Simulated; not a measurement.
# KCoF3: parallel and opposed starts

A self-consistent run ends on one state, which hangs on the start. Several orders of KCoF3 are therefore started and their energies compared.

Program: an electronic-structure code. Level of theory: PBEsol with U = 3.5 eV on Co d; plane-wave spin-polarised DFT, collinear, default PAW files, self-consistent single point. Results are calculated unless marked as measured.

Most raw output is cut from this account.

**1. The structure**

Symmetry: Pm-3m, No. 221, cubic system. The conventional cell has a = 4.071 Å, b = 4.071 Å, c = 4.071 Å, α = 90.00°, β = 90.00°, γ = 90.00°. Nearest to K lie 12 F at 2.88 Å. Co has 6 F at 2.04 Å nearest. Nearest to F lie 2 Co at 2.04 Å and 4 K at 2.88 Å. Farther neighbours and most contacts between anions are not listed.

**2. Run 1 (ferro +)**

The first start has every moment pointing the same way.

input.yaml reads:

```yaml
crystal:
  lattice:
    - [4.071, 0.0, 0.0]
    - [0.0, 4.071, 0.0]
    - [0.0, 0.0, 4.071]
  atoms:
    - { symbol: K, position: [0.0, 0.0, 0.0] }
    - { symbol: Co, position: [0.5, 0.5, 0.5], spin: 3.0 }
    - { symbol: F, position: [0.0, 0.5, 0.5] }
    - { symbol: F, position: [0.5, 0.0, 0.5] }
    - { symbol: F, position: [0.5, 0.5, 0.0] }
magnetization:
  spin_polarized: true
kpoints:
  mp_grid: { grid: [8, 8, 8] }
hamiltonian:
  xc: pbesol
  hubbard:
    sites: [{ species: Co, l: d, u_eff: 3.5 }]
    projectors: ortho-atomic
scf:
  occupations: { method: fermi_dirac, width: 0.02 }
checkpoint:
  write: ground.run
  compress: false
  write_wavefunctions: false
  write_every: 100000
```

Started as:

```bash
$ dft run input.yaml --threads 8 --pin off --max-ram 15360MiB --backend cpu --events-out ev --progress --plain --runs-dir out
```

Run time: 36 s. Hardware: 8 threads of Arm Neoverse V1, shared host; peak memory 1.6 GiB.

Site moment by atom:

```
atom  site moment (μB)
  K1              0.00
 Co2              2.62
  F3              0.06
  F4              0.06
  F5              0.06
```

The run ends ferromagnetic, with moments up to 2.62 μB.

**3. Run 2 (antiferro q=(1/2,1/2,1/2) +−)**

Wavevectors q are in fractions of the reciprocal vectors of the first cell as typed.

Now an order with opposed moments, at the same cutoff and smearing.

The shells start from the occupation matrices of the lowest run so far, in the hope that the orders share one orbital state.

This order needs a doubled cell of 10 atoms.

input.yaml reads:

```yaml
crystal:
  lattice:
    - [8.142, 0.0, 0.0]
    - [4.071, 4.071, 0.0]
    - [4.071, 0.0, 4.071]
  atoms:
    - { symbol: K, position: [0.0, 0.0, 0.0] }
    - { symbol: K, position: [0.5, 0.0, 0.0] }
    - { symbol: Co, position: [0.75, 0.5, 0.5], spin: 3.0 }
    - { symbol: Co, position: [0.25, 0.5, 0.5], spin: -3.0 }
    - { symbol: F, position: [0.5, 0.5, 0.5] }
    - { symbol: F, position: [0.0, 0.5, 0.5] }
    - { symbol: F, position: [0.0, 0.0, 0.5] }
    - { symbol: F, position: [0.5, 0.0, 0.5] }
    - { symbol: F, position: [0.0, 0.5, 0.0] }
    - { symbol: F, position: [0.5, 0.5, 0.0] }
magnetization:
  spin_polarized: true
kpoints:
  mp_grid: { grid: [4, 8, 8] }
hamiltonian:
  xc: pbesol
  hubbard:
    occupation_matrices:
      a1_more:
        matrix:
          - [0.9968, 0.0, 0.0, 0.0, 0.0]
          - [0.0, 0.998, 0.0, 0.0, 0.0]
          - [0.0, 0.0, 0.998, 0.0, 0.0]
          - [0.0, 0.0, 0.0, 0.9968, 0.0]
          - [0.0, 0.0, 0.0, 0.0, 0.998]
      a1_less:
        matrix:
          - [0.139, 0.0716, 0.0716, 0.0, -0.1433]
          - [0.0716, 0.6546, -0.3061, 0.1241, -0.3061]
          - [0.0716, -0.3061, 0.6546, -0.1241, -0.3061]
          - [0.0, 0.1241, -0.1241, 0.139, 0.0]
          - [-0.1433, -0.3061, -0.3061, 0.0, 0.6546]
    sites:
      - { site: 2, l: d, u_eff: 3.5, starting_ns: [{ spin: up, occupation_matrix: a1_more }, { spin: down, occupation_matrix: a1_less }] }
      - { site: 3, l: d, u_eff: 3.5, starting_ns: [{ spin: up, occupation_matrix: a1_less }, { spin: down, occupation_matrix: a1_more }] }
    projectors: ortho-atomic
scf:
  occupations: { method: fermi_dirac, width: 0.02 }
  lower_state_search: "off"
checkpoint:
  write: ground.run
  compress: false
  write_wavefunctions: false
  write_every: 100000
```

The job ended after 8.6 s (8 threads; peak memory 1.4 GiB).

Site moment by atom:

```
atom  site moment (μB)
  K1              0.00
  K2              0.00
 Co3              2.58
 Co4             -2.58
  F5              0.00
  F6              0.00
  F7              0.00
  F8              0.00
  F9              0.00
 F10              0.00
```

The run ends antiferromagnetic, with moments up to 2.58 μB, 13.7 meV an atom below the first run in free energy.

**4. Start 3: antiferro q=(0,0,1/2) +−**

A self-consistent run from these starting moments shows which magnetic state they lead to.

The shells start from the occupation matrices of the lowest run so far, in the hope that the orders share one orbital state.

The cell is doubled to 10 atoms to hold this order.

This run holds the same structure in another cell (a 8.142 → 4.071 Å, b 5.757 → 4.071 Å, c 5.757 → 8.142 Å, α 60.0 → 90.0°, β 45.0 → 90.0°, γ 45.0 → 90.0°).

input.yaml reads:

```yaml
crystal:
  lattice:
    - [4.071, 0.0, 0.0]
    - [0.0, 4.071, 0.0]
    - [0.0, 0.0, 8.142]
  atoms:
    - { symbol: K, position: [0.0, 0.0, 0.0] }
    - { symbol: K, position: [0.0, 0.0, 0.5] }
    - { symbol: Co, position: [0.5, 0.5, 0.25], spin: 3.0 }
    - { symbol: Co, position: [0.5, 0.5, 0.75], spin: -3.0 }
    - { symbol: F, position: [0.0, 0.5, 0.25] }
    - { symbol: F, position: [0.0, 0.5, 0.75] }
    - { symbol: F, position: [0.5, 0.0, 0.25] }
    - { symbol: F, position: [0.5, 0.0, 0.75] }
    - { symbol: F, position: [0.5, 0.5, 0.0] }
    - { symbol: F, position: [0.5, 0.5, 0.5] }
magnetization:
  spin_polarized: true
kpoints:
  mp_grid: { grid: [8, 8, 4] }
hamiltonian:
  xc: pbesol
  hubbard:
    occupation_matrices:
      a1_more:
        matrix:
          - [0.9938, 0.0, 0.0, 0.0, 0.0]
          - [0.0, 0.998, 0.0, 0.0, 0.0]
          - [0.0, 0.0, 0.998, 0.0, 0.0]
          - [0.0, 0.0, 0.0, 0.9938, 0.0]
          - [0.0, 0.0, 0.0, 0.0, 0.998]
      a1_less:
        matrix:
          - [0.1502, 0.0687, 0.0687, 0.0, -0.1374]
          - [0.0687, 0.6563, -0.3072, 0.119, -0.3072]
          - [0.0687, -0.3072, 0.6563, -0.119, -0.3072]
          - [0.0, 0.119, -0.119, 0.1502, 0.0]
          - [-0.1374, -0.3072, -0.3072, 0.0, 0.6563]
    sites:
      - { site: 2, l: d, u_eff: 3.5, starting_ns: [{ spin: up, occupation_matrix: a1_more }, { spin: down, occupation_matrix: a1_less }] }
      - { site: 3, l: d, u_eff: 3.5, starting_ns: [{ spin: up, occupation_matrix: a1_less }, { spin: down, occupation_matrix: a1_more }] }
    projectors: ortho-atomic
scf:
  occupations: { method: fermi_dirac, width: 0.02 }
  lower_state_search: "off"
checkpoint:
  write: ground.run
  compress: false
  write_wavefunctions: false
  write_every: 100000
```

It took 16 s on 8 threads; peak memory 1.3 GiB.

Site moment by atom:

```
atom  site moment (μB)
  K1              0.00
  K2              0.00
 Co3              2.60
 Co4             -2.60
  F5              0.06
  F6             -0.06
  F7              0.06
  F8             -0.06
  F9              0.00
 F10              0.00
```

The run ends antiferromagnetic, with moments up to 2.60 μB, 4.89 meV an atom below the first run in free energy.

**5. Start 4: antiferro q=(0,1/2,1/2) +−**

The density is converged from the given moments; the state reached depends on that start.

The shells start from the occupation matrices of the lowest run so far, in the hope that the orders share one orbital state.

This order needs a doubled cell of 10 atoms.

This run holds the same structure in another cell (b 4.071 → 8.142 Å, c 8.142 → 5.757 Å, α 90.0 → 45.0°).

input.yaml, the sections that differ from step 4:

```yaml
crystal:
  lattice:
    - [4.071, 0.0, 0.0]
    - [0.0, 8.142, 0.0]
    - [0.0, 4.071, 4.071]
  atoms:
    - { symbol: K, position: [0.0, 0.0, 0.0] }
    - { symbol: K, position: [0.0, 0.5, 0.0] }
    - { symbol: Co, position: [0.5, 0.0, 0.5], spin: 3.0 }
    - { symbol: Co, position: [0.5, 0.5, 0.5], spin: -3.0 }
    - { symbol: F, position: [0.0, 0.0, 0.5] }
    - { symbol: F, position: [0.0, 0.5, 0.5] }
    - { symbol: F, position: [0.5, 0.75, 0.5] }
    - { symbol: F, position: [0.5, 0.25, 0.5] }
    - { symbol: F, position: [0.5, 0.25, 0.0] }
    - { symbol: F, position: [0.5, 0.75, 0.0] }
kpoints:
  mp_grid: { grid: [8, 4, 8] }
# magnetization, hamiltonian, scf, checkpoint: as in step 4
```

The job ended after 23 s (8 threads; peak memory 1.8 GiB).

The run ends antiferromagnetic, with moments up to 2.59 μB, 9.48 meV an atom below the first run in free energy.

**6. Start 5: ferro +**

The same order again, its shells started from the orbital state of the lowest run.

input.yaml reads:

```yaml
crystal:
  lattice:
    - [4.071, 0.0, 0.0]
    - [0.0, 4.071, 0.0]
    - [0.0, 0.0, 4.071]
  atoms:
    - { symbol: K, position: [0.0, 0.0, 0.0] }
    - { symbol: Co, position: [0.5, 0.5, 0.5], spin: 3.0 }
    - { symbol: F, position: [0.0, 0.5, 0.5] }
    - { symbol: F, position: [0.5, 0.0, 0.5] }
    - { symbol: F, position: [0.5, 0.5, 0.0] }
magnetization:
  spin_polarized: true
kpoints:
  mp_grid: { grid: [8, 8, 8] }
hamiltonian:
  xc: pbesol
  hubbard:
    occupation_matrices:
      a1_more:
        matrix:
          - [0.9938, 0.0, 0.0, 0.0, 0.0]
          - [0.0, 0.998, 0.0, 0.0, 0.0]
          - [0.0, 0.0, 0.998, 0.0, 0.0]
          - [0.0, 0.0, 0.0, 0.9938, 0.0]
          - [0.0, 0.0, 0.0, 0.0, 0.998]
      a1_less:
        matrix:
          - [0.1502, 0.0687, 0.0687, 0.0, -0.1374]
          - [0.0687, 0.6563, -0.3072, 0.119, -0.3072]
          - [0.0687, -0.3072, 0.6563, -0.119, -0.3072]
          - [0.0, 0.119, -0.119, 0.1502, 0.0]
          - [-0.1374, -0.3072, -0.3072, 0.0, 0.6563]
    sites:
      - { site: 1, l: d, u_eff: 3.5, starting_ns: [{ spin: up, occupation_matrix: a1_more }, { spin: down, occupation_matrix: a1_less }] }
    projectors: ortho-atomic
scf:
  occupations: { method: fermi_dirac, width: 0.02 }
  lower_state_search: "off"
checkpoint:
  write: ground.run
  compress: false
  write_wavefunctions: false
  write_every: 100000
```

Wall time 9.4 s (8 threads); peak memory 0.79 GiB.

The run ends ferromagnetic, with moments up to 2.62 μB.

It ends on the same state as the earlier run of this order.

**7. Energies of the orders**

Lowest of the starts tried; no proof of the ground state. Ranking, by row:

```
                 typed order        final state  order kept  energy over the lowest (meV an atom)  energy (meV a magnetic atom)  largest moment (μB)  net moment (μB a cell)  atoms
antiferro q=(1/2,1/2,1/2) +-  antiferromagnetic         yes                                     0                             0                2.576                       0     10
  antiferro q=(0,1/2,1/2) +-  antiferromagnetic         yes                                 4.208                         21.04                2.588                       0     10
    antiferro q=(0,0,1/2) +-  antiferromagnetic         yes                                 8.797                         43.99                2.602                       0     10
                     ferro +      ferromagnetic         yes                                 13.68                         68.42                2.616                       3      5
```

**8. Check by the couplings**

Couplings from a run on the lowest state (constrained moments), the nearest shells, then any above a tenth of the largest J:

```
 pair  distance (Å)  mean J (meV)  range within the shell (meV)
Co–Co          4.07         -5.27                         0.011
Co–Co          5.76       -0.0513                             0
Co–Co          7.05      -0.00107                             0
Co–Co          8.14        0.0633                             0
Co–Co          9.10        4.4e-4                             0
```

With E = −Σ J e·e over ordered pairs, summed pair by pair out to 9.97 Å, the orders cost (meV a magnetic atom):

```
                 typed order  self-consistent  from the couplings
antiferro q=(1/2,1/2,1/2) +-              0.0                 0.0
  antiferro q=(0,1/2,1/2) +-             21.0                20.3
    antiferro q=(0,0,1/2) +-             44.0                41.4
                     ferro +             68.4                63.2
```

**9. Summary of results**

| Property | Result |
| --- | --- |
| lowest state found | antiferromagnetic (typed antiferro q=(1/2,1/2,1/2) +−) |
| largest site moment in that state | 2.58 μB |
| net moment a cell in that state | 0 μB |
| next state | antiferromagnetic, 21.0 meV a magnetic atom higher |

**Reading.** Of the runs that finished, the antiferromagnetic state from the start «antiferro q=(1/2,1/2,1/2) +−» lies lowest, with moments up to 2.58 μB, 21 meV a magnetic atom below the next, another antiferromagnetic state. The moments on Co change by no more than 2 % between the orders, so they keep their size. The couplings rank the orders as the self-consistent runs do; the largest miss is 5.19 meV, on an order at 68.4 meV.

To bear in mind: Only 4 distinct end states were reached, which is no proof of the ground state: further patterns and wavevectors are not in the ranking. The cell is a database entry; whether it is the phase that this substance takes at low temperature was not checked, so the results belong to this structure alone. The program's own search for lower states was off in the run that this rests on.

[Logs and program files are shortened in this print: banners, set-up blocks, solver, clock and traceback lines can be left out without a mark of their own.]

[Logs are printed without paths, hosts, clocks, repeated set-up lines and the standing remarks that a program may print on its own settings, such as how far it seeks lower states.]

[Hosts, paths, dates, database ids (printed as entryN), source tags and the programs' standing remarks are cut or masked in the printed files.]

[Where a cell is said to come from a database of computed structures, the database is the Materials Project.]
